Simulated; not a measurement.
System: KMn2S2, space group I4/mmm.

It takes space group I4/mmm (No. 139, tetragonal). Conventional cell: a = 4.169 Å, b = 4.169 Å, c = 13.650 Å, α = 90.00°, β = 90.00°, γ = 90.00°. Nearest to K lie 8 S at 3.56 Å. Mn has 4 S at 2.52 Å nearest. Nearest to S lie 4 Mn at 2.52 Å and 4 K at 3.56 Å. Relaxed from a cell built as: invented: KCo2Se2 (I4/mmm) with Mn for Co, S for Se. Farther neighbours and most contacts between anions are not listed.

```cif
data_structure
_symmetry_space_group_name_H-M 'P 1'
_symmetry_Int_Tables_number 1
_cell_length_a 7.4345
_cell_length_b 7.4345
_cell_length_c 7.4345
_cell_angle_alpha 147.435
_cell_angle_beta 147.435
_cell_angle_gamma 46.720
_cell_volume 118.62
loop_
_atom_site_label
_atom_site_type_symbol
_atom_site_fract_x
_atom_site_fract_y
_atom_site_fract_z
_atom_site_occupancy
K1 K 0.00000 0.00000 0.00000 1
Mn2 Mn 0.25000 0.75000 0.50000 1
Mn3 Mn 0.75000 0.25000 0.50000 1
S4 S 0.35415 0.35415 0.00000 1
S5 S 0.64585 0.64585 0.00000 1
```

Computed with an electronic-structure code: PBE with U = 4 eV on Mn d; plane-wave spin-polarised DFT, collinear, default PAW files, self-consistent single point. Run with cutoff 420 eV, 10×10×10 k-mesh, Fermi-Dirac occupations, smearing width 0.05 eV, initial order ferro ++, supercell matrix ([1, 0, 0], [0, 1, 0], [0, 0, 1]), start orbitals atoms, starting moments 0 4.5 4.5 0 0 μB. The run is spin-polarised. Functional: PBE with U = 4 eV on Mn d. This state has no gap, for one spin at least. The compound is invented; its stability against other structures was not tested.

Q: Predict the site moment.

The site moments add up to 8.12 μB, near the cell's 9.02 μB; the rest lies between the atoms. Of the site moment by atom, the largest in size is 4.25 μB, on Mn2.

Site moment by atom:

```csv
atom,site moment (μB)
K1,0.01
Mn2,4.25
Mn3,3.75
S4,0.05
S5,0.05
```

Measured cost: 5.2 min on 2 threads of Arm Neoverse V2, shared host (SCF, PBE+U, spin-polarised, KMn2S2, 5 atoms, k-mesh 10×10×10, cutoff 420 eV).

[Logs and program files are shortened in this print: banners, set-up blocks, solver, clock and traceback lines can be left out without a mark of their own.]

[Logs are printed without paths, hosts, clocks, repeated set-up lines and the standing remarks that a program may print on its own settings, such as how far it seeks lower states.]

[Hosts, paths, dates, database ids (printed as entryN), source tags and the programs' standing remarks are cut or masked in the printed files.]

[Where a cell is said to come from a database of computed structures, the database is the Materials Project.]
